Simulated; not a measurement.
# Sc (P6_3/mmc): ballistic conductance, part 3 of 3

Is Sc (P6_3/mmc) a good ballistic conductor?

unnamed code; plane-wave DFT, PBE, PAW files; ballistic transport by layer matching (Landauer), zero bias.

So far. Step 3 (Current along the normal of (001)): The program's largest error estimate for it is 1.9 %, from the k-mesh. Step 4 (Current along the normal of (100)): The ballistic conductance of the lead is 6.3e14 S/m², 46 % under the 1.2e15 S/m² of the last finished run.

**8. Transmission mesh of span 130 Å: output.transmission.kmesh = [46, 46]**

This rung of the mesh ladder takes 46×46 points.

The input, input.yaml:

```yaml
crystal:
  lattice:
    - [3.3088, 0.0, 0.0]
    - [-1.6544, 2.865504856, 0.0]
    - [0.0, 0.0, 5.268]
  atoms:
    - { symbol: Sc, position: [0.6666666667, 0.3333333333, 0.25] }
    - { symbol: Sc, position: [0.3333333333, 0.6666666667, 0.75] }
hamiltonian:
  xc: pbe
scf:
  occupations: { method: fermi_dirac, width: 0.05 }
kpoints:
  mp_grid: { grid: [14, 14, 8] }
output:
  transmission:
    leads: [[0, 0]]
    kmesh: [46, 46]
    e_range: [-0.27, 0.27]
    de: 0.036
```

Launch:

```bash
$ dft run input.yaml --threads 8 --pin off --max-ram 14336MiB --backend cpu --events-out ev --progress --plain --runs-dir out
```

Numbers of over 12 decimals in the logs are rounded to 6 here.

The log of the run:

```text
[...]
Crystal: 2 atoms, lattice volume = 49.948 Å³
Basis set: ecut = 420 eV, 977 PW (Γ)
Bands: 15, of which v1, the nominal top of the filled ones, is band 11 counted from 1 (10 counted from 0)
Symmetry: 24 space group operations
[...]
k-points: 120 of 1568
[...]
SCF iter   1: F=—  HF=-4271.630132 eV  |F-HF|=—  |Δ(HF+E_count)|=         —  Δρ=1.94e-3  dr2=1.82e-3  ethr=1.77e-3  ⟨swp⟩=3.3  Hψ=7535  notcnv=0
[...]
SCF iter   6: F=-4271.629498 eV  HF=-4271.629498 eV  |F-HF|=8.55e-11  |Δ(HF+E_count)|=   1.48e-9  Δρ=6.95e-7  dr2=1.57e-10  ethr=3.27e-11  ⟨swp⟩=1.0  Hψ=5418  notcnv=0
SCF 1 converged in 6 iterations: F = -4271.629498 eV  dr2 = 1.57e-10
[...]
transmission: 140 of 1400 steps passed
transmission: 280 of 1400 steps passed
[...]
transmission: 1400 of 1400 steps passed
SCF converged after 6 iterations
Free energy (F): -4271.629498 eV
[...]
Internal energy: -4271.594229 eV  (E = F + TS)
E sigma→0 (E₀):  -4271.611864 eV
Entropy (-TS):   -0.035268 eV (-17.634 meV/atom)
Fermi energy:    9.109941 eV
[...]
--- Band table (eV; the first three rows and the last of 120) ---
  k-point 0: bands = [... 7 lower, -18.7503, 4.0079, 7.4545, 9.5326, 10.7035, 10.7035, 10.8221, 11.1127]
  k-point 1: bands = [... 7 lower, -18.7659, 4.1092, 7.2896, 9.5199, 10.6608, 10.6608, 10.7554, 11.0563]
  k-point 2: bands = [... 7 lower, -18.7755, 4.4064, 6.8227, 9.5634, 10.5680, 10.5984, 10.5984, 10.9198]
  k-point 119: bands = [... 7 lower, -18.8209, 8.5736, 8.5736, 9.1281, 9.1281, 9.3653, 9.3653, 11.4332]
--- Transmission ---
  basis      : 85 plane waves across, 7 finite elements along
  points     : 200, standing for a mesh of 46 x 46
[...]
crystal 0  : Sc2, at the sites [0, 0], period 5.2680 Å: whole cells are its period
[...]
filled         : 3.2 meV under the level at which it is neutral
    channels       : 1.440454e0 a spin
[...]
slowest decay  : 0.0329 /Å at (0.3261, 0.3043)
```

Run time: 91 s. Hardware: 8 threads of Arm Neoverse V1, shared host; peak memory 0.46 GiB.

This step gave:

| Item | Value |
| --- | --- |
| free energy | -4271.6295 eV |
| energy at zero smearing | -4271.6119 eV |
| Fermi energy | 9.110 eV |
| cell area | 9.481 Å² |
| ballistic conductance of the lead | 1.16e15 S/m² |
| estimated errors of the lead's conductance | 0, 0.6, 0.1 % (band edges, k-mesh, distance from neutral) |
| lead conductance per cell | 1.415 G₀ |

Per spin. Table of open channels, zone mean, lead by energy, zero at the Fermi level:

```
energy (eV)  open channels, zone mean, lead
     -0.270                            1.05
     -0.234                            1.13
     -0.198                            1.19
     -0.162                            1.24
     -0.126                            1.30
     -0.090                            1.34
     -0.054                            1.38
     -0.018                            1.42
      0.018                            1.44
      0.054                            1.45
      0.090                            1.37
      0.126                            1.25
      0.162                           0.964
      0.198                           0.666
      0.234                           0.610
      0.270                           0.629
```

Open channels over k1 and k2. At -0.0180 eV from the Fermi level (the log's summary may quote the solved energy on the other side of it).

Values, 12 rows by 16 columns, each cell a mean:
```
2.00 2.00 2.00 2.00 2.00 2.00 2.00 2.00 2.00 2.00 2.00 2.00 2.00 2.00 2.00 2.00
2.00 2.00 1.46 1.08 1.26 1.28 1.05 1.30 1.64 1.99 2.00 2.00 1.93 1.28 2.00 2.00
2.00 1.80 1.02 1.00 1.00 1.00 1.00 1.00 1.00 1.15 1.81 2.00 2.00 1.70 2.00 2.00
2.00 2.00 1.09 1.00 0.99 0.60 0.39 0.48 0.82 1.00 1.13 1.77 2.00 2.00 2.00 2.00
2.00 1.80 1.02 1.00 0.87 0.00 0.00 0.00 0.00 0.39 0.96 1.03 1.33 1.93 2.00 2.00
2.00 2.00 1.18 1.00 0.94 0.11 0.00 0.00 0.00 0.00 0.24 0.97 1.00 1.33 2.00 2.00
2.00 2.00 1.80 1.06 1.00 0.75 0.06 0.00 0.00 0.00 0.00 0.61 1.00 1.00 1.66 2.00
2.00 2.00 2.00 1.78 1.29 1.00 0.85 0.25 0.00 0.00 0.00 0.58 1.00 1.00 1.54 2.00
2.00 2.00 2.00 2.00 1.99 1.56 1.00 1.00 0.83 0.65 0.71 0.99 1.00 1.00 1.69 2.00
2.00 2.00 1.43 1.85 2.00 1.99 1.57 1.14 1.00 1.00 1.00 1.00 1.00 1.00 1.51 2.00
2.00 2.00 1.80 1.83 2.00 2.00 2.00 1.94 1.66 1.41 1.45 1.57 1.35 1.53 1.95 2.00
2.00 2.00 2.00 2.00 2.00 2.00 2.00 2.00 2.00 2.00 2.00 2.00 2.00 2.00 2.00 2.00
```
Columns: k1 (b1) from -0.5 to 0.478; rows upwards: k2 (b2) from -0.5 to 0.478.

K parallel (0, 0); listed up to 1.5 Å⁻¹. Table of Im kz of the slowest decaying states by energy, zero at the Fermi level:

```
energy (eV)  decay 1 (Å⁻¹)  decay 2 (Å⁻¹)  decay 3 (Å⁻¹)
     -0.270          0.352          0.840           1.47
     -0.234          0.347          0.833           1.47
     -0.198          0.341          0.825           1.47
     -0.162          0.335          0.818           1.46
     -0.126          0.328          0.811           1.46
     -0.090          0.321          0.803           1.46
     -0.054          0.314          0.796           1.45
     -0.018          0.306          0.788           1.45
      0.018          0.298          0.780           1.45
      0.054          0.288          0.772           1.44
      0.090          0.278          0.764           1.44
      0.126          0.267          0.755           1.44
      0.162          0.255          0.747           1.43
      0.198          0.242          0.738           1.43
      0.234          0.227          0.730           1.43
      0.270          0.209          0.721           1.42
```

**9. Conductance against the mesh**

This step: plane-wave DFT, PBE, PAW files; ballistic transport by layer matching (Landauer), zero bias; conductance against the mesh across the current.

The ballistic conductance of the lead by span of the mesh:

```
span of the mesh (Å)  ballistic conductance of the lead (S/m²)
                20.0                                    1.1e15
                40.0                                    1.2e15
                80.0                                    1.2e15
               130.0                                    1.2e15
```

**10. Outcome**

| Property | Result |
| --- | --- |
| Sharvin conductance along the normal of (001) | 1.2e15 S/m² |
| Sharvin conductance along the normal of (100) | 6.3e14 S/m² |
| DOS at the Fermi level per atom | 2.20 states/eV an atom |
| r.m.s. Fermi speed | 2.4e5 m/s |
| resistivity × relaxation time | 3.7e-21 Ω m s |

In words: Sc (P6_3/mmc) conducts ballistically at 0.63 to 1.2×10¹⁵ S/m², near copper's free-electron value, G0 k_F²/4π = 1.14×10¹⁵ S/m² for k_F = 1.36 Å⁻¹. The mean over these directions is 0.89×10¹⁵ S/m²; for a spherical Fermi surface 3/(4 G/A) would give ρλ = 8.4×10⁻¹⁶ Ω m², and narrow wires want a small ρλ. The best direction conducts 1.9 times the worst, well beyond the error estimate of up to 4.2 % for each. This Fermi surface has several sheets, so the spherical formula is a guide alone. A ballistic conductance counts channels; it says nothing of how often electrons scatter.

[Logs are printed without paths, hosts, clocks, repeated set-up lines and the standing remarks that a program may print on its own settings, such as how far it seeks lower states.]

[Hosts, paths, dates, database ids (printed as entryN), source tags and the programs' standing remarks are cut or masked in the printed files.]
